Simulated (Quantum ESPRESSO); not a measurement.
**AlN (F-43m): interpolated phonons against the q mesh**

Wanted: the dispersion of AlN (F-43m) from q meshes of several sizes.

Program: Quantum ESPRESSO 7.5. Level of theory: DFT LDA, scalar-relativistic, plane waves, PseudoDojo norm-conserving pseudopotentials. Results are calculated unless marked as measured.

This is a report of a sequence of runs, with most program output left out.

### 1. The starting structure

Symmetry: F-43m, No. 216, cubic system. The conventional cell has a = 4.368 Å, b = 4.368 Å, c = 4.368 Å, α = 90.00°, β = 90.00°, γ = 90.00°. Al has 4 N at 1.89 Å nearest. Nearest to N lie 4 Al at 1.89 Å. Farther neighbours and most contacts between anions are not listed.

### 2. A probe with smearing

Before anything dear is run, a loose run with smearing shows whether this is a metal and how far the cell is from rest.

Contents of probe.in:

```
 &control
    calculation='scf',
    prefix='x',
    outdir='./tmp',
    pseudo_dir='./pseudo',
    tprnfor=.true.,
    tstress=.true.,
    verbosity='high',
 /
 &system
    ibrav=0,
    nat=2,
    ntyp=2,
    ecutwfc=84.0,
    occupations='smearing',
    smearing='gaussian',
    degauss=0.01,
 /
 &electrons
    conv_thr=1.0d-07,
    mixing_beta=0.7,
    electron_maxstep=100,
 /
ATOMIC_SPECIES
 Al     26.9815  Al.upf
 N      14.0070  N.upf
CELL_PARAMETERS angstrom
    -2.183993560    0.000000000    2.183993560
     0.000000000    2.183993560    2.183993560
    -2.183993560    2.183993560    0.000000000
ATOMIC_POSITIONS crystal
 Al     0.000000000   0.000000000   0.000000000
 N      0.750000000   0.750000000   0.750000000
K_POINTS automatic
 8 8 8 0 0 0
```

The run is started by

```bash
OMP_NUM_THREADS=1 mpirun -n 4 pw.x -nk 4 -in probe.in > probe.out
```

The job ended after 2.5 s (4 MPI ranks of Intel Xeon Platinum 8375C at 2.90GHz (Ice Lake), shared host; 9 s of CPU time).

Numbers from this step:

| Item | Value |
| --- | --- |
| volume per atom | 10.42 Å³ |
| pressure | -4.794 GPa |
| gap on the k-mesh | 3.260 eV |

A gap of 3.3 eV opens on this mesh, so the crystal is taken as an insulator; the start stands at -4.8 GPa.

### 3. Relaxing the cell and atoms

The relaxation runs at a cutoff a fifth above that of the response, since stress converges more slowly with the basis than frequencies do. Forces and stress are brought to rest with tight thresholds.

Contents of relax.in:

```
 &control
    calculation='vc-relax',
    prefix='x',
    outdir='./tmp',
    pseudo_dir='./pseudo',
    tprnfor=.true.,
    tstress=.true.,
    forc_conv_thr=2.0d-05,
    etot_conv_thr=1.0d-07,
    nstep=40,
 /
 &system
    ibrav=0,
    nat=2,
    ntyp=2,
    ecutwfc=101,
    occupations='fixed',
    nbnd=6,
 /
 &electrons
    conv_thr=1.0d-11,
    mixing_beta=0.7,
    electron_maxstep=100,
 /
 &ions
 /
 &cell
    press_conv_thr=0.2,
 /
ATOMIC_SPECIES
 Al     26.9815  Al.upf
 N      14.0070  N.upf
CELL_PARAMETERS angstrom
    -2.183993560    0.000000000    2.183993560
     0.000000000    2.183993560    2.183993560
    -2.183993560    2.183993560    0.000000000
ATOMIC_POSITIONS crystal
 Al     0.000000000   0.000000000   0.000000000
 N      0.750000000   0.750000000   0.750000000
K_POINTS automatic
 8 8 8 0 0 0
```

The run is started by

```bash
OMP_NUM_THREADS=1 mpirun -n 4 pw.x -nk 4 -in relax.in > relax.out
```

The job ended after 11 s (4 MPI ranks; 45 s of CPU time).

Step by step:

```
step  energy less that of the first step (eV)  largest force (eV/Å)  pressure (GPa)  volume (Å³)
   1                                   0.0000                0.0000           -4.83        20.83
   2                                  -0.0076                0.0000            0.13        20.33
   3                                  -0.0076                0.0000           -0.01        20.34
   4                                  -0.0076                0.0000            0.00        20.34
   5                                  -0.0076                0.0000            0.00        20.34
```

```
conventional cell, symmetrised  before  after  change
                         a (Å)   4.368  4.333  -0.8 %
                         b (Å)   4.368  4.333  -0.8 %
                         c (Å)   4.368  4.333  -0.8 %
              volume (Å³/atom)   10.42  10.17  -2.4 %
```

The relaxed structure:

```
CELL_PARAMETERS angstrom
-2.16650 0.00000 2.16650
0.00000 2.16650 2.16650
-2.16650 2.16650 0.00000
ATOMIC_POSITIONS crystal
Al 0.00000 0.00000 0.00000
N 0.75000 0.75000 0.75000
```

The last row of the table of steps is pw.x's closing run on a basis chosen anew for the final cell, so its energy can jump.

This step gave:

| Item | Value |
| --- | --- |
| volume per atom | 10.17 Å³ |
| pressure | 0.002 GPa |
| gap on the k-mesh | 3.271 eV |

The volume changes by -2.4 % from the cell with which this run began.

### 4. Ground state

The response is built on this ground state, so it is converged far tighter than an energy would need. With a gap, occupations are fixed, which also allows the response to an electric field.

Contents of scf.in:

```
 &control
    calculation='scf',
    prefix='x',
    outdir='./tmp',
    pseudo_dir='./pseudo',
    tprnfor=.true.,
    tstress=.true.,
 /
 &system
    ibrav=0,
    nat=2,
    ntyp=2,
    ecutwfc=84.0,
    occupations='fixed',
    nbnd=6,
 /
 &electrons
    conv_thr=1.0d-12,
    mixing_beta=0.7,
    electron_maxstep=100,
 /
ATOMIC_SPECIES
 Al     26.9815  Al.upf
 N      14.0070  N.upf
CELL_PARAMETERS angstrom
    -2.166501275    0.000000000    2.166501275
     0.000000000    2.166501275    2.166501275
    -2.166501275    2.166501275    0.000000000
ATOMIC_POSITIONS crystal
 Al     0.000000000   0.000000000   0.000000000
 N      0.750000000   0.750000000   0.750000000
K_POINTS automatic
 8 8 8 0 0 0
```

The run is started by

```bash
OMP_NUM_THREADS=1 mpirun -n 4 pw.x -nk 4 -in scf.in > scf.out
```

Wall time 2.9 s (4 MPI ranks).

Numbers from this step:

| Quantity | Value |
| --- | --- |
| pressure | 0.01200 GPa |
| gap on the k-mesh | 3.270 eV |

The cell stands at 0.012 GPa, close enough for phonons.

### 5. Linear response on the mesh

Linear response treats each wavevector in the unit cell, with no supercell; the 4×4×4 mesh fixes the range of the force constants to be had.

Contents of ph.in:

```
phonons
 &inputph
    prefix='x',
    outdir='./tmp',
    fildyn='x.dyn',
    tr2_ph=1.0d-18,
    epsil=.true.,
    ldisp=.true.,
    nq1=4,
    nq2=4,
    nq3=4,
 /
```

The run is started by

```bash
OMP_NUM_THREADS=1 mpirun -n 4 ph.x -nk 4 -in ph.in > ph.out
```

Wall time 8.3 min (4 MPI ranks); 33 min of CPU time.

This step gave:

| Quantity | Value |
| --- | --- |
| miss of the charge sum rule | 0.003080 e |
| largest acoustic frequency at the zone centre before the sum rule | -1.91 cm⁻¹ |
| highest optical zone-centre mode (no LO-TO term) | 669.5 cm⁻¹ |
| lowest optical zone-centre mode | 669.5 cm⁻¹ |
| mean high-frequency dielectric constant | 4.5 |
| largest Born charge in size (third of the trace) | 2.531 e |
| lowest mode on the q mesh (acoustic ones at the zone centre apart) | 165.4 cm⁻¹ |

Frequencies (cm⁻¹) at each irreducible wavevector; negative means imaginary. Frequencies by wavevector:

```
  q (fractions)  star  mode 1  mode 2  mode 3  mode 4  mode 5  mode 6
          0 0 0     1   -1.91   -1.91   -1.91   669.5   669.5   669.5
       0 0 0.25     8   165.4   165.4   371.4   665.8   665.8   848.5
       0 0 -0.5     4   228.5   228.5   584.8   660.6   660.6   739.4
    0 0.25 0.25     6   249.7   249.7   352.2   674.5   674.5   849.8
    0 0.25 -0.5    24   297.2   367.2   512.8     668   687.7   750.3
   0 0.25 -0.25    12   242.2     366     461   658.6   694.3   775.9
    0 -0.5 -0.5     3     341     341   591.8   675.1   675.1   722.9
0.25 -0.5 -0.25     6   376.4   422.5   512.6   663.9   680.1   732.4
```

Born charge (rows field, columns displacement), before the sum rule (e), principal values of the symmetric part by kind of site:

```
atom  atoms with these values    low  middle   high   mean
 Al1                        1   2.53    2.53   2.53   2.53
  N2                        1  -2.53   -2.53  -2.53  -2.53
```

In full for Al1:

```
2.53 0.00 0.00
0.00 2.53 0.00
0.00 0.00 2.53
```

High-frequency dielectric tensor:

```
4.50 0.00 0.00
0.00 4.50 0.00
0.00 0.00 4.50
```

The acoustic modes at Γ come out as far as 1.9 cm⁻¹ from zero, where they should vanish, a small numerical error; the Born charges miss their sum rule by 0.0031 e, which is good.

### 6. Fourier transform to real space

The dynamical matrices of the mesh are Fourier-transformed to force constants in real space, after the long-range dipole part is taken out.

Contents of q2r.in:

```
 &input
    fildyn='x.dyn',
    zasr='simple',
    flfrc='x.fc',
 /
```

The run is started by

```bash
q2r.x < q2r.in > q2r.out
```

Run time: 0.62 s. Hardware: 1 thread.

### 7. Dispersion

From the force constants any wavevector is cheap; points of the mesh come back as solved, but for the sum rule and, in polar crystals, the LO-TO term at Γ; the rest is interpolation.

Contents of matdyn.in:

```
 &input
    asr='simple',
    flfrc='x.fc',
    flfrq='x.freq',
    flvec='x.modes',
    q_in_band_form=.true.,
    q_in_cryst_coord=.true.,
 /
8
  0.0000000   0.0000000   0.0000000  12  ! GAMMA
  0.0000000   0.5000000   0.5000000  12  ! X
  0.0000000   0.6250000   0.3750000   1  ! U
 -0.3750000   0.3750000  -0.0000000  12  ! K
  0.0000000   0.0000000   0.0000000  12  ! GAMMA
  0.0000000   0.5000000  -0.0000000  12  ! L
 -0.2500000   0.5000000   0.2500000  12  ! W
  0.0000000   0.5000000   0.5000000   1  ! X
```

The run is started by

```bash
matdyn.x -in matdyn.in > matdyn.out
```

Run time: 0.58 s. Hardware: 1 thread.

Read from the output:

* lowest frequency on the path: 0 cm⁻¹

Matdyn.x, sum rule simple. The phonon branches at the labelled points (cm⁻¹):

```
    point  branch 1  branch 2  branch 3  branch 4  branch 5  branch 6
        Γ         0         0         0       670       670       906
  halfway       250       250       352       674       674       850
        X       341       341       592       675       675       723
  halfway       335       371       575       673       675       727
        U       317       423       534       667       676       736
jump to K       317       423       534       667       676       736
  halfway       185       292       387       662       685       822
        Γ         0         0         0       670       670       906
  halfway       165       165       371       666       666       848
        L       229       229       585       661       661       739
  halfway       291       356       538       665       684       738
        W       376       422       513       664       680       732
  halfway       358       374       560       669       678       728
        X       341       341       592       675       675       723
```

All branches are real along the path.

### 8. Density of states

Sums over the zone need many more wavevectors than were solved, so the interpolation is sampled on a dense mesh.

Contents of matdyn.in:

```
 &input
    asr='simple',
    flfrc='x.fc',
    dos=.true.,
    fldos='x.dos',
    nk1=18,
    nk2=18,
    nk3=18,
    deltaE=1.0,
 /
```

The run is started by

```bash
matdyn.x -in matdyn.in > matdyn.out
```

The job ended after 12 s (1 thread).

Numbers from this step:

* share of modes beyond 3i cm⁻¹ on the dense interpolated mesh: 0
* zero-point energy per atom: 98.67 meV
* heat capacity at 300 K: 14.96 J/(mol atoms K)
* vibrational entropy at 300 K: 10.05 J/(mol atoms K)

The phonon density of states has structure finer than the step of the table below, so its rows give means over 50 cm⁻¹, whole bins alone (the curve runs from 0 to 906 cm⁻¹). Peaks (cm⁻¹: height): total 336.0: 0.0130, 516.0: 0.0141, 672.0: 0.0812, 738.0: 0.0256; Al 336.0: 0.0102, 516.0: 0.0129, 672.0: 0.0207, 738.0: 0.00256; N 672.0: 0.0606, 738.0: 0.0231.

Tetrahedra. Table of phonon density of states by wavenumber; means over each step; values in 1/cm⁻¹/cell:

```
wavenumber (cm⁻¹)    total       Al        N
               50   1.6e-4   1.0e-4   5.5e-5
              100   7.5e-4   5.0e-4   2.5e-4
              150  0.00183  0.00124   5.9e-4
              200  0.00408  0.00284  0.00124
              250  0.00886  0.00638  0.00249
              300   0.0109  0.00822  0.00266
              350   0.0103  0.00816  0.00214
              400  0.00709  0.00574  0.00135
              450  0.00298  0.00225   7.3e-4
              500  0.00788  0.00686  0.00102
              550  0.00501  0.00465   3.6e-4
              600   1.8e-4   1.7e-4   4.9e-6
              650   0.0220  0.00568   0.0163
              700   0.0178  0.00365   0.0141
              750   0.0121  0.00139   0.0107
              800  0.00458  0.00107  0.00351
              850  0.00265   8.0e-4  0.00185
```

Harmonic thermodynamic functions per atom, summed over the density of states scaled to three modes an atom; melting is ignored. Thermodynamic functions:

```
T (K)  F_vib (meV/atom)  S (J/mol-atom/K)  C_V (J/mol-atom/K)
    0             98.67                 0                   0
   50             98.66             0.118               0.405
  100              98.4             1.045               2.842
  200              95.4             5.071               9.578
  300             87.58             10.05               14.96
  400             74.64             14.85               18.29
  500             56.97             19.16                20.3
  600             35.09             22.98               21.55
  700              9.49             26.37               22.37
  800            -19.44             29.39               22.93
  900            -51.34             32.12               23.33
 1000            -85.93             34.59               23.62
```

At 300 K the heat capacity has reached 60 % of the Dulong-Petit value.

### 9. Modes with the sum rule

A rigid shift of the crystal must cost nothing, but grids and finite bases break this; the acoustic sum rule is imposed before the matrix is diagonalised again. With Born charges the intensities follow, and the static dielectric tensor.

Contents of dynmat.in:

```
 &input
    fildyn='x.dyn1',
    asr='simple',
    fileig='dynmat.eig',
    lperm=.true.,
 /
```

The run is started by

```bash
dynmat.x -in dynmat.in > dynmat.out
```

Wall time 0.56 s (1 thread).

Numbers from this step:

```
mean static dielectric constant : 8.247
```

Unit eigenvectors of the mass-weighted matrix after the sum rule; no LO-TO term. The modes at Γ (shares of kinetic energy by element, %):

```
mode  frequency (cm⁻¹)  symmetry  Al %  N %
   1               0.0  acoustic    66   34
   2               0.0  acoustic    66   34
   3               0.0  acoustic    66   34
   4             669.5        T2    34   66
   5             669.5        T2    34   66
   6             669.5        T2    34   66
```

Displacements in mode 5 (669.5 cm⁻¹), the largest set to 1:
```
Al1  0.00  0.00 -0.52
N2   0.00  0.00  1.00
```

Degenerate modes summed, no LO-TO term. Infrared lines, with heights relative to the strongest:

```
position (cm⁻¹)  lines merged  label  IR intensity, relative
            670             3     T2                     100
```

Static dielectric tensor (ions relaxed, fixed cell):

```
8.25 0.00 0.00
0.00 8.25 0.00
0.00 0.00 8.25
```

The rule moves no optical mode by more than 0.1 cm⁻¹.

### 10. The LO-TO splitting (1 0 0)

A longitudinal polar mode sets up a macroscopic field that stiffens it; the term hangs on the direction from which q goes to zero.

Contents of dynmat.in:

```
 &input
    fildyn='x.dyn1',
    asr='simple',
    fileig='dynmat.eig',
    q(1)=1.0,
    q(2)=0.0,
    q(3)=0.0,
 /
```

The run is started by

```bash
dynmat.x -in dynmat.in > dynmat.out
```

The job ended after 0.57 s (1 thread).

This step gave:

```
highest mode moved by the LO-TO term : 906.3 cm⁻¹
```

Zone-centre frequencies as printed; negative means imaginary. Modes:

```
mode  frequency (cm⁻¹)
   1                 0
   2                 0
   3                 0
   4             669.5
   5             669.5
   6             906.3
```

The field moves one mode, from 670 to 906 cm⁻¹; the others stay.

### 11. Linear response on the mesh, q mesh 1×1×1

Linear response treats each wavevector in the unit cell, with no supercell; the 1×1×1 mesh fixes the range of the force constants to be had.

It starts from a fresh copy of the ground state of step 4.

Changes to ph.in since step 5:

```diff
@@ -8,5 +8,5 @@
     ldisp=.true.,
-    nq1=4,
-    nq2=4,
-    nq3=4,
+    nq1=1,
+    nq2=1,
+    nq3=1,
  /
```

The run is started by

```bash
OMP_NUM_THREADS=1 mpirun -n 4 ph.x -nk 4 -in ph.in > ph.out
```

Elapsed: 19 s, on 4 MPI ranks; 74 s of CPU time.

Read from the output:

| Quantity | Value |
| --- | --- |
| lowest mode on the q mesh (acoustic ones at the zone centre apart) | 669.5 cm⁻¹ |

Frequencies (cm⁻¹) at each irreducible wavevector; negative means imaginary. Frequencies by wavevector:

```
q (fractions)  star  mode 1  mode 2  mode 3  mode 4  mode 5  mode 6
        0 0 0     1   -1.91   -1.91   -1.91   669.5   669.5   669.5
```

### 12. Fourier transform to real space, q mesh 1×1×1

q2r.in is that of step 6.

The run is started by

```bash
q2r.x < q2r.in > q2r.out
```

Run time: 0.56 s. Hardware: 1 thread.

### 13. Interpolated phonon bands, q mesh 1×1×1

Contents of matdyn.in:

```
 &input
    asr='simple',
    flfrc='x.fc',
    flfrq='x.freq',
    flvec='x.modes',
    q_in_band_form=.true.,
    q_in_cryst_coord=.true.,
 /
8
  0.0000000   0.0000000   0.0000000  12  ! GAMMA
  0.0000000   0.5000000   0.5000000  12  ! X
  0.0000000   0.6250000   0.3750000   1  ! U
 -0.3750000   0.3750000  -0.0000000  12  ! K
  0.0000000   0.0000000   0.0000000  12  ! GAMMA
  0.0000000   0.5000000  -0.0000000  12  ! L
 -0.2500000   0.5000000   0.2500000  12  ! W
  0.0000000   0.5000000   0.5000000   1  ! X
```

The run is started by

```bash
matdyn.x -in matdyn.in > matdyn.out
```

It took 0.57 s on 1 thread.

Matdyn.x, sum rule simple. The phonon branches at the labelled points (cm⁻¹):

```
    point  branch 1  branch 2  branch 3  branch 4  branch 5  branch 6
        Γ         0         0         0       670       670       906
  halfway       241       241       242       625       625       840
        X       391       391       429       543       543       676
  halfway       391       391       428       544       544       673
        U       383       383       423       549       549       668
jump to K       383       383       401       549       549       682
  halfway       247       247       248       622       622       834
        Γ         0         0         0       670       670       906
  halfway       204       204       205       638       638       858
        L       310       310       336       593       593       750
  halfway       348       348       370       572       572       722
        W       391       391       426       543       543       655
  halfway       391       391       428       543       543       670
        X       391       391       429       543       543       676
```

### 14. Sums over the zone, q mesh 1×1×1

Contents of matdyn.in:

```
 &input
    asr='simple',
    flfrc='x.fc',
    dos=.true.,
    fldos='x.dos',
    nk1=18,
    nk2=18,
    nk3=18,
    deltaE=1.0,
 /
```

The run is started by

```bash
matdyn.x -in matdyn.in > matdyn.out
```

It took 12 s on 1 thread.

The phonon density of states has structure finer than the step of the table below, so its rows give means over 50 cm⁻¹, whole bins alone (the curve runs from 0 to 906 cm⁻¹). Peaks (cm⁻¹: height): total 384.0: 0.0253, 588.0: 0.0261; Al 384.0: 0.0232, 594.0: 0.00543; N 312.0: 0.00405, 552.0: 0.0238.

Tetrahedra. The phonon density of states by wavenumber; means over each step; values in 1/cm⁻¹/cell:

```
wavenumber (cm⁻¹)    total       Al        N
               50   1.6e-4   1.1e-4   5.6e-5
              100   7.8e-4   5.2e-4   2.6e-4
              150  0.00189  0.00127   6.1e-4
              200  0.00372  0.00256  0.00116
              250  0.00686  0.00489  0.00197
              300   0.0138   0.0104  0.00335
              350   0.0206   0.0170  0.00352
              400   0.0122   0.0108  0.00135
              450   9.3e-5   8.2e-5   1.1e-5
              500        0        0        0
              550   0.0152  0.00141   0.0137
              600   0.0193  0.00429   0.0150
              650  0.00870  0.00216  0.00653
              700  0.00500  0.00101  0.00399
              750  0.00416  0.00105  0.00311
              800  0.00398  0.00115  0.00282
              850  0.00294   9.3e-4  0.00201
```

### 15. The two compared: q mesh 4x4x4 and q mesh 1x1x1

Worked out from the results:

```yaml
root_mean_square_difference_on_the_path: 86.5 cm⁻¹
largest_difference_on_the_path: 250.3 cm⁻¹
```

The two runs side by side. Further quantities:

```
                 quantity  q mesh 4x4x4  q mesh 1x1x1
CPU time (s, shared host)          2000            85
```

(Part 1 of 2 ends here.)

[Host names and launcher messages were left out of these logs when they were recorded.]

[Logs are printed without paths, hosts, clocks, repeated set-up lines and the standing remarks that a program may print on its own settings, such as how far it seeks lower states.]

[Hosts, paths, dates, database ids (printed as entryN), source tags and the programs' standing remarks are cut or masked in the printed files.]
